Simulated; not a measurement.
All by the program, r2SCAN, independent particles, without spin-orbit coupling, without spin polarisation; meshes and broadenings differ.

Task: Order these by Drude plasma energy along the first axis, lowest first.
A. Ag (Fm-3m), 17.0 Å³ an atom
B. Al2Pt (Fm-3m), 17.2 Å³ an atom
C. Ca (Fm-3m), 43.6 Å³ an atom
D. NbP (I4_1md), 16.1 Å³ an atom

Result: D (1.69 eV), C (4.67 eV), B (8.13 eV), A (9.39 eV).

For reference: Ca, a metal, with a Drude term, main peak of the conductivity above 1 eV at 5.54 eV; Al2Pt, a metal, with a Drude term, main peak of the conductivity above 1 eV at 9.23 eV; NbP, a metal, with a Drude term, main peak of the conductivity above 1 eV at 6.57 eV; Ag, a metal, with a Drude term, main peak of the conductivity above 1 eV at 14.50 eV.

Measured cost of this study's runs, whether or not they are used above, on shared hosts:

| run | level | formula | atoms | k-mesh | cutoff | dense mesh | hardware | wall time |
| --- | --- | --- | --- | --- | --- | --- | --- | --- |
| SCF and bands | PBE | Ca | 1 | 7×7×7 | 420 eV | – | 4 threads of Intel Xeon Platinum 8488C (Sapphire Rapids) | 6.2 s |
| SCF and optical response | r2SCAN | Ca | 1 | 9×9×9 | 500 eV | 10×10×10 | 4 threads of Intel Xeon Platinum 8488C (Sapphire Rapids) | 6.7 s |
| SCF and bands | PBE | Al2Pt | 3 | 7×7×7 | 420 eV | – | 2 threads of Intel Xeon Platinum 8259CL at 2.50GHz (Skylake/Cascade Lake) | 9.4 s |
| SCF and optical response | r2SCAN | Al2Pt | 3 | 9×9×9 | 500 eV | 12×12×12 | 2 threads of Intel Xeon Platinum 8259CL at 2.50GHz (Skylake/Cascade Lake) | 47 s |
| SCF and bands | PBE | NbP | 4 | 9×9×9 | 420 eV | – | 4 threads of Intel Xeon 6975P-C (Granite Rapids) | 3.6 s |
| SCF and optical response | r2SCAN | NbP | 4 | 12×12×12 | 500 eV | 14×14×14 | 4 threads of Intel Xeon 6975P-C (Granite Rapids) | 4.3 min |
| SCF and bands | PBE | Ag | 1 | 9×9×9 | 420 eV | – | 4 threads of Intel Xeon Platinum 8488C (Sapphire Rapids) | 1.8 s |
| SCF and optical response | r2SCAN | Ag | 1 | 12×12×12 | 500 eV | 14×14×14 | 4 threads of Intel Xeon Platinum 8488C (Sapphire Rapids) | 14 s |
